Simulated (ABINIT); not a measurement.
# GaN (P6_3mc): G0W0 in ABINIT against the wavefunction cutoff in GW, part 2 of 2

Wanted: the cheapest wavefunction cutoff in GW that holds the gap of GaN (P6_3mc).

ABINIT 10.8.3; PBE and many-body steps on it, plane waves. Known limits of the many-body steps: not at the basis limit; exchange with frozen shells missing; no spin-orbit coupling; coarse k mesh.

So far. Step 2 (Screening, 3×3×2 mesh, 52 bands, screening to 130.6 eV): Local fields lower ε∞ by 6 %. On a Γ-centred mesh this coarse the value itself is usually too large, while a short band sum pulls it down. Step 5 (18 Ha): The gap on the mesh goes from 2.01 eV to 2.11 eV, a correction of +0.10 eV.

The database entry behind the starting cell differs from later determinations by our own check (about 0.3 % short, ideal inner coordinate), so it need not match the best structure at ambient conditions.

**7. 27 Ha**

This step: G0W0 on PBE, plane waves, norm-conserving pseudopotentials.

Input file run.abi:

```
acell 3*1.0 Angstrom
rprim 
  3.179999999980 0.000000000005 0.000000000000
  -1.589999999994 2.753960784015 0.000000000000
  0.000000000000 0.000000000000 5.166000000000
ntypat 2
znucl 31 7
natom 4
typat 1 1 2 2
xred 
  0.333333333333 0.666666666667 0.000000000000
  0.666666666667 0.333333333333 0.500000000000
  0.333333333333 0.666666666667 0.375000000000
  0.666666666667 0.333333333333 0.875000000000
pp_dirpath "pseudos"
pseudos "Ga.upf, N.upf"
ecut 36
ngkpt 3 3 2
nshiftk 1
shiftk 0 0 0
kptopt 1
chksymbreak 0
istwfk *1
occopt 1
irdwfk 1
optdriver 4
nband 52
gwcalctyp 0
ecutsigx 27
symsigma 1
nkptgw 1
kptgw 
  0.0000000000 0.0000000000 0.0000000000
bdgw 
  17 20
ecuteps 4.8
irdscr 1
ppmodel 1
ecutwfn 27
indata_prefix "in"
outdata_prefix "out"
tmpdata_prefix "tmp"
```

Command:

```console
$ OMP_NUM_THREADS=1 mpirun -n 8 abinit run.abi > log
```

The program printed:

```text
.Version 10.8.3 of ABINIT. v10.8.2 released Aug 2026.

 Symmetries : space group P6_3 m c (#186); Bravais hP (primitive hexag.)
[... echo of the input left out ...]
== DATASET  1 ==================================================================
-   mpi_nproc: 8, omp_nthreads: 1 (-1 if OMP is not activated)

--- !DatasetInfo
iteration_state: {dtset: 1, }
dimensions: {natom: 4, nkpt: 6, mband: 52, nsppol: 1, nspinor: 1, nspden: 1, mpw: 2058, }
cutoff_energies: {ecut:  27.0, pawecutdg:  -1.0, }
[...]
18   5.475 -18.450 -21.383   3.846   0.797  -0.255 -17.722   0.727   6.203
       19   7.481 -13.934  -9.459  -3.426   0.818  -0.222 -13.076   0.859   8.340
       20   9.813 -13.385  -8.290  -3.906   0.828  -0.208 -12.401   0.985  10.798

== END DATASET(S) ==============================================================
================================================================================

 -outvars: echo values of variables after computation  --------
           etotal      0.0000000000E+00
            nband          52
             nkpt           6
          spgroup         186
 [... the other variables as echoed above ...]

 Calculation completed.
```

It took 2.8 s on 8 MPI ranks of Intel Xeon Platinum 8488C (Sapphire Rapids), shared host; peak memory 0.1 GiB; 18 s of CPU time.

This step gave:

```
G0W0 gap on the points computed              : 2.137 eV
starting gap on the mesh                     : 2.006 eV
k of the valence top                         : 0, 0, 0
k of the conduction bottom                   : 0, 0, 0
least direct G0W0 gap on the computed points : 2.137 eV
```

Against the run before, the gap moves by +0.032 eV.

**8. Screening, 3×3×2 mesh, 52 bands, screening to 130.6 eV**

This step: RPA screening on PBE, plane waves, norm-conserving pseudopotentials.

run.abi, as its differences from that of step 7:

```diff
@@ -25,16 +25,8 @@
 irdwfk 1
-optdriver 4
+optdriver 3
 nband 52
-gwcalctyp 0
-ecutsigx 27
-symsigma 1
-nkptgw 1
-kptgw 
-  0.0000000000 0.0000000000 0.0000000000
-bdgw 
-  17 20
 ecuteps 4.8
-irdscr 1
-ppmodel 1
-ecutwfn 27
+inclvkb 2
+awtr 1
+symchi 1
 indata_prefix "in"
```

The program printed:

```text
.Version 10.8.3 of ABINIT. v10.8.2 released Aug 2026.

 Symmetries : space group P6_3 m c (#186); Bravais hP (primitive hexag.)
[... echo of the input left out ...]
== DATASET  1 ==================================================================
-   mpi_nproc: 8, omp_nthreads: 1 (-1 if OMP is not activated)

--- !DatasetInfo
iteration_state: {dtset: 1, }
dimensions: {natom: 4, nkpt: 6, mband: 52, nsppol: 1, nspinor: 1, nspden: 1, mpw: 3162, }
cutoff_energies: {ecut:  36.0, pawecutdg:  -1.0, }
[...]
--------------------------------------------------------------------------------
[... chi0 elements left out ...]
 For q-point:  0.000010 0.000020 0.000030
  dielectric constant =   9.2835
  dielectric constant without local fields =   9.9310

  Average fulfillment of the sum rule on Im[epsilon] for q-point    1 :     33.22  [%]
[... wings left out ...]
  q-point number  2        q = ( 0.333333, 0.000000, 0.000000) [r.l.u.]
--------------------------------------------------------------------------------
[... chi0 elements left out ...]
  Average fulfillment of the sum rule on Im[epsilon] for q-point    2 :     39.66  [%]

 [... 4 further q-points ...]
```

Run time: 5.1 s. Hardware: 8 MPI ranks; peak memory 0.86 GiB; 37 s of CPU time.

This step gave:

```
ε∞ with local fields, on this mesh, along the program's q direction : 9.284
the same without local fields                                       : 9.931
plasma frequency                                                    : 33.12 eV
plane waves in the screening matrix                                 : 147
```

**9. 36 Ha**

This step: G0W0 on PBE, plane waves, norm-conserving pseudopotentials.

run.abi, as its differences from that of step 8:

```diff
@@ -25,8 +25,15 @@
 irdwfk 1
-optdriver 3
+optdriver 4
 nband 52
+gwcalctyp 0
+ecutsigx 36
+symsigma 1
+nkptgw 1
+kptgw 
+  0.0000000000 0.0000000000 0.0000000000
+bdgw 
+  17 20
 ecuteps 4.8
-inclvkb 2
-awtr 1
-symchi 1
+irdscr 1
+ppmodel 1
 indata_prefix "in"
```

The program printed:

```text
.Version 10.8.3 of ABINIT. v10.8.2 released Aug 2026.

 Symmetries : space group P6_3 m c (#186); Bravais hP (primitive hexag.)
[... echo of the input left out ...]
== DATASET  1 ==================================================================
-   mpi_nproc: 8, omp_nthreads: 1 (-1 if OMP is not activated)

--- !DatasetInfo
iteration_state: {dtset: 1, }
dimensions: {natom: 4, nkpt: 6, mband: 52, nsppol: 1, nspinor: 1, nspden: 1, mpw: 3162, }
cutoff_energies: {ecut:  36.0, pawecutdg:  -1.0, }
[...]
18   5.475 -18.443 -21.421   3.847   0.797  -0.255 -17.751   0.692   6.167
       19   7.481 -13.937  -9.460  -3.426   0.818  -0.222 -13.077   0.860   8.341
       20   9.813 -13.383  -8.295  -3.905   0.828  -0.208 -12.404   0.979  10.792

== END DATASET(S) ==============================================================
================================================================================

 -outvars: echo values of variables after computation  --------
           etotal      0.0000000000E+00
            nband          52
             nkpt           6
          spgroup         186
 [... the other variables as echoed above ...]

 Calculation completed.
```

Wall time 3.3 s (8 MPI ranks); peak memory 0.75 GiB.

Numbers from this step:

| Property | Result |
| --- | --- |
| G0W0 gap on the points computed | 2.174 eV |
| starting gap on the mesh | 2.006 eV |
| k of the valence top | 0, 0, 0 |
| k of the conduction bottom | 0, 0, 0 |
| least direct G0W0 gap on the computed points | 2.174 eV |

Against the run before, the gap moves by +0.037 eV.

**10. The runs together**

Times are wall times on 8 MPI ranks of Intel Xeon Platinum 8488C (Sapphire Rapids), shared host, good to a factor of about two. A run's time includes the screening step that it read.

```csv
run,mesh,bands,screening cutoff (eV),DFT gap (eV),gap on the mesh (eV),direct (eV),ε∞ used,time
10.8 Ha,3×3×2,52,130.6,2.006,2.176,2.176,10.05,6.5 s
18 Ha,3×3×2,52,130.6,2.006,2.105,2.105,9.55,8.4 s
27 Ha,3×3×2,52,130.6,2.006,2.137,2.137,9.31,7.8 s
36 Ha,3×3×2,52,130.6,2.006,2.174,2.174,9.28,8.4 s
```

**11. Summary of results**

- 10.8 Ha: 2.176 eV
- 18 Ha: 2.105 eV
- 27 Ha: 2.137 eV
- 36 Ha: 2.174 eV
- known limits: not at the basis limit; exchange with frozen shells missing; no spin-orbit coupling; coarse k mesh

The setting moved: wavefunction cutoff in GW. From 10.8 Ha to 36 Ha the gap moves by −0.002 eV, not steadily: it passes through 2.11 eV. The last step still moves it by +0.037 eV. Bands and screening cutoff are coupled, so a series along one setting does not show full convergence. The exchange cutoff follows the wavefunction cutoff here. Bands and cutoff are finite, so the gap is not at the basis limit. The miss can reach some tenths of an eV and take either sign; the mesh is an error of its own. In the G0W0 runs levels were corrected at 1 k point alone, so a gap called «on the mesh» is the least over those, and an edge elsewhere would be missed. The 3×3×2 mesh is coarse for this cell, which bears on the long-range parts of exchange and screening. The norm-conserving file of at least one element keeps a d shell over frozen s and p shells of the same row. Exchange with those shells is missing from the self-energy, an error of 0.3 to 0.9 eV in cases checked, whose sign depends on which edge lies on those atoms. The many-body steps are scalar-relativistic: spin-orbit coupling is not in them.

[Paths, hosts, dates, memory and timing lines, banners, echoed tables and standing remarks are left out of the program output.]

[Logs are printed without paths, hosts, clocks, repeated set-up lines and the standing remarks that a program may print on its own settings, such as how far it seeks lower states.]

[Runs of the session that timed out or met a known fault of the program may be left out.]

[Hosts, paths, dates, database ids (printed as entryN), source tags and the programs' standing remarks are cut or masked in the printed files.]

[G0W0 gaps are taken among the corrected bands and points alone; a level outside them can change the order at an edge.]

[Where the unnamed code stands beside ABINIT at settings called matched, ABINIT's density can come from a denser mesh and the files from another edition; pairs whose starting gaps differed by over 0.03 eV were left out, so agreement reads better than it is.]
